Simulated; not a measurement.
# A Hubbard U under G0W0: TiO2 (Rutile)

Aim: G0W0 for TiO2 (Rutile) as the U on Ti d of the start is raised.

Program: an electronic-structure code. Level of theory: G0W0 on a series of starts, plane waves, PAW. Results are calculated unless marked as measured.

**The experiments to reproduce.**

- Gap 3.28 eV: optical bandgap after anatase to rutile transformation; spectroscopic ellipsometry; film (polycrystalline sol-gel film on Si(100), annealed at high temperature below 800 °C) (“Photocatalytic Performance of Sol-Gel Prepared TiO2 Thin Films Annealed at Various Temperatures”, 2023, pmc:10419699).

- Gap 3.09 ± 0.06 eV: optical gap from Tauc plot assuming indirect allowed transition; UV/vis diffuse reflectance, Kubelka-Munk and Tauc analysis; film (30 nm ALD shell on quartz particles, grown at 200 C, annealed in air at 500 C; rutile-rich with some anatase) on SiO2 (quartz particles) (“Defect-Mediated Crystallization of the Particulate TiO2 Photocatalyst Grown by Atomic Layer Deposition”, 2024, pmc:11726664).

- Gap 3.05 eV: band gap; bulk crystal (literature experimental value) (quoted in “Hydrogen related defects in titanium dioxide at the interface to palladium”, 2021, arxiv:2112.05953).

- Gap 3.03 eV: experimental band gap, quoted; bulk crystal (quoted in “Polaron-induced phonon localization and stiffening in rutile TiO2”, 2016, arxiv:1612.05679).

Most raw output is cut from this account.

**1. Starting point**

It takes space group P4_2/mnm (No. 136, tetragonal). Conventional cell: a = 4.592 Å, b = 4.592 Å, c = 2.957 Å, α = 90.00°, β = 90.00°, γ = 90.00°. Nearest to Ti lie 6 O at 1.95 to 1.98 Å. Nearest to O lie 3 Ti at 1.95 to 1.98 Å. Farther neighbours and most contacts between anions are not listed.

Coordinates:

```cif
data_structure
_symmetry_space_group_name_H-M 'P 1'
_symmetry_Int_Tables_number 1
_cell_length_a 4.5922
_cell_length_b 4.5922
_cell_length_c 2.9574
_cell_angle_alpha 90.000
_cell_angle_beta 90.000
_cell_angle_gamma 90.000
_cell_volume 62.37
loop_
_atom_site_label
_atom_site_type_symbol
_atom_site_fract_x
_atom_site_fract_y
_atom_site_fract_z
_atom_site_occupancy
Ti1 Ti 0.00000 0.00000 0.00000 1
Ti2 Ti 0.50000 0.50000 0.50000 1
O3 O 0.30496 0.30496 0.00000 1
O4 O 0.19504 0.80496 0.50000 1
O5 O 0.69504 0.69504 0.00000 1
O6 O 0.80496 0.19504 0.50000 1
```

The cell and positions come from the Crystallography Open Database and are kept as given unless a step says otherwise. The default PAW set here is soft_2. Its files were made with PBE.

**2. Start r2SCAN**

G0W0 replaces the xc potential by the self-energy, built once from these orbitals. Only a window of levels is corrected, while the sums run over the empty bands that the input names.

This step: G0W0 on r2SCAN, plane waves, PAW.

File input.yaml:

```yaml
crystal:
  lattice:
    - [4.5922, 0.0, 0.0]
    - [0.0, 4.5922, 0.0]
    - [0.0, 0.0, 2.9574]
  atoms:
    - { symbol: Ti, position: [0.0, 0.0, 0.0] }
    - { symbol: Ti, position: [0.5, 0.5, 0.5] }
    - { symbol: O, position: [0.30496, 0.30496, 0.0] }
    - { symbol: O, position: [0.19504, 0.80496, 0.5] }
    - { symbol: O, position: [0.69504, 0.69504, 0.0] }
    - { symbol: O, position: [0.80496, 0.19504, 0.5] }
kpoints:
  mp_grid: { grid: [4, 4, 6] }
hamiltonian:
  xc: r2scan
scf:
  occupations: { method: fixed }
gw:
  n_empty_bands: 260
  ecut_chi: 150
  qp_bands: [v2, c2]
  qp_kpoints: band_edges
  screening: { model: contour_deformation }
```

On the command line:

```sh
$ dft run input.yaml --threads 3 --pin off --max-ram 64512MiB --backend cuda --events-out ev --progress --plain --runs-dir out --devices 1 --max-vram 24GiB  # rebuilt from the run's record
```

Wall time 38 s (1 × NVIDIA H100 80GB HBM3 (shared by 3 runs) with 3 threads of AMD EPYC 7R13 (Zen 3), shared host); peak memory 1.6 GiB.

Numbers from this step:

```yaml
bands_summed: 284
rpa_eps_infinity_on_this_mesh_eigenvalues: 6.278, 6.278, 7.478
plane_waves_in_the_screening_matrix: 265
q_points_in_the_mesh: 96
g0w0_gap_on_the_mesh: 3.210 eV
k_of_the_valence_top: 0, 0, 0
k_of_the_conduction_bottom: 0, -0.5, -0.5
starting_gap_on_the_mesh: 2.231 eV
z_at_the_valence_top: 0.7179
z_at_the_conduction_bottom: 0.7261
least_direct_g0w0_gap_on_the_computed_points: 3.255 eV
```

The gap on the mesh goes from 2.23 eV to 3.21 eV, a correction of +0.98 eV, though a band edge has moved to another state.

**3. Start r2SCAN+U(Ti-d,1)**

A Hubbard term shifts the chosen shell in the start, and with it the screening and the orbitals.

This step: G0W0 on r2SCAN+U, plane waves, PAW.

Changes to input.yaml since step 2:

```diff
@@ -16,2 +16,3 @@
   xc: r2scan
+  hubbard: { sites: [{ species: Ti, l: d, u_eff: 1.0 }] }
 scf:
```

Run time: 24 s. Hardware: 1 × NVIDIA H100 80GB HBM3 (shared by 3 runs) with 3 threads; peak memory 1.6 GiB.

This step gave:

```
bands summed                                 : 284
RPA ε∞ on this mesh (eigenvalues)            : 6.039, 6.039, 7.158
plane waves in the screening matrix          : 265
q-points in the mesh                         : 96
G0W0 gap on the mesh                         : 3.174 eV
k of the valence top                         : 0, 0, 0
k of the conduction bottom                   : 0, -0.5, -0.5
starting gap on the mesh                     : 2.351 eV
Z at the valence top                         : 0.7213
Z at the conduction bottom                   : 0.7274
least direct G0W0 gap on the computed points : 3.211 eV
```

Against the run with 4×4×6 mesh, 260 empty bands, screening to 150 eV on r2SCAN, the gap moves by −0.04 eV, while the start moved by +0.12 eV.

**4. Start r2SCAN+U(Ti-d,4)**

Changes to input.yaml since step 3:

```diff
@@ -16,3 +16,3 @@
   xc: r2scan
-  hubbard: { sites: [{ species: Ti, l: d, u_eff: 1.0 }] }
+  hubbard: { sites: [{ species: Ti, l: d, u_eff: 4.0 }] }
 scf:
```

Wall time 21 s (1 × NVIDIA H100 80GB HBM3 (shared by 3 runs) with 3 threads); peak memory 1.6 GiB.

Numbers from this step:

```yaml
bands_summed: 284
rpa_eps_infinity_on_this_mesh_eigenvalues: 5.389, 5.389, 6.284
plane_waves_in_the_screening_matrix: 265
g0w0_gap_on_the_mesh: 3.082 eV
k_of_the_valence_top: 0, 0, 0
k_of_the_conduction_bottom: 0, -0.5, -0.5
starting_gap_on_the_mesh: 2.733 eV
least_direct_g0w0_gap_on_the_computed_points: 3.088 eV
```

Against the run with 4×4×6 mesh, 260 empty bands, screening to 150 eV on r2SCAN+U(Ti-d,1), the gap moves by −0.09 eV, while the start moved by +0.38 eV.

**5. Start r2SCAN+U(Ti-d,6)**

Changes to input.yaml since step 4:

```diff
@@ -16,3 +16,3 @@
   xc: r2scan
-  hubbard: { sites: [{ species: Ti, l: d, u_eff: 4.0 }] }
+  hubbard: { sites: [{ species: Ti, l: d, u_eff: 6.0 }] }
 scf:
```

It took 25 s on 1 × NVIDIA H100 80GB HBM3 (shared by 3 runs) with 3 threads; peak memory 1.6 GiB; 38 s of CPU time.

This step gave:

| Item | Value |
| --- | --- |
| bands summed | 284 |
| RPA ε∞ on this mesh (eigenvalues) | 5.016, 5.016, 5.784 |
| plane waves in the screening matrix | 265 |
| G0W0 gap on the mesh | 3.018 eV |
| k of the valence top | 0, 0, 0 |
| k of the conduction bottom | 0, 0, 0 |
| starting gap on the mesh | 3.012 eV |
| least direct G0W0 gap on the computed points | 3.018 eV |

Against the run with 4×4×6 mesh, 260 empty bands, screening to 150 eV on r2SCAN+U(Ti-d,4), the gap moves by −0.06 eV, while the start moved by +0.28 eV.

**6. The series**

All with 4×4×6 mesh, 260 empty bands, screening to 150 eV. Times are wall times on 1 × NVIDIA H100 80GB HBM3 (shared by 3 runs) with 3 threads of AMD EPYC 7R13 (Zen 3), shared host, good to a factor of about two.

```
U on Ti d (eV)  starting gap (eV)  G0W0 gap (eV)  shift (eV)  mean RPA ε∞  time
             0               2.23           3.21       +0.98         6.68  38 s
             1               2.35           3.17       +0.82         6.41  24 s
             4               2.73           3.08       +0.35         5.69  21 s
             6               3.01           3.02       +0.01         5.27  25 s
```

**7. What came out**

```json
{"r2SCAN": "start 2.23 eV, G0W0 3.21 eV", "r2SCAN+U(Ti-d,1)": "start 2.35 eV, G0W0 3.17 eV", "r2SCAN+U(Ti-d,4)": "start 2.73 eV, G0W0 3.08 eV", "r2SCAN+U(Ti-d,6)": "start 3.01 eV, G0W0 3.02 eV", "known limits": "not at the basis limit"}
```

**Reading.** From 0 to 6 eV the starting gap changes by +0.78 eV and the G0W0 gap by −0.19 eV, while the mean ε∞ goes from 6.68 to 5.27. At 6 eV the correction is only +0.01 eV: that start nearly reproduces itself. Against experiment, by G0W0@r2SCAN: the gap of 3.21 eV lies −0.07 eV from the measured 3.28 eV (optical, 2023); the gap of 3.21 eV lies +0.12 eV from the measured 3.09 ± 0.06 eV (indirect, on SiO2 (quartz particles), 2024); the gap of 3.21 eV lies +0.16 eV from the measured 3.05 eV (kind not stated, quoted 2021); the gap of 3.21 eV lies +0.18 eV from the measured 3.03 eV (kind not stated, quoted 2016). An exciton line or allowed optical edge lies below the quasiparticle gap by the binding energy; a forbidden edge can push the onset above it. The fundamental gap at the top of the series is 3.02 eV. These are gaps on a coarse mesh. The calculation has static nuclei and no excitons; a measured gap holds zero-point and thermal motion, which mostly lowers it. Bands and cutoff are finite, so the gap is not at the basis limit. The miss can reach some tenths of an eV and take either sign; the mesh is an error of its own.

[Paths, hosts, dates, memory and timing lines, banners, echoed tables and standing remarks are left out of the program output.]

[Logs are printed without paths, hosts, clocks, repeated set-up lines and the standing remarks that a program may print on its own settings, such as how far it seeks lower states.]

[Runs of the session that timed out or met a known fault of the program may be left out.]

[Cells called generated may have been cut or substituted from an entry of the Crystallography Open Database or the Materials Project.]

[Hosts, paths, dates, database ids (printed as entryN), source tags and the programs' standing remarks are cut or masked in the printed files.]
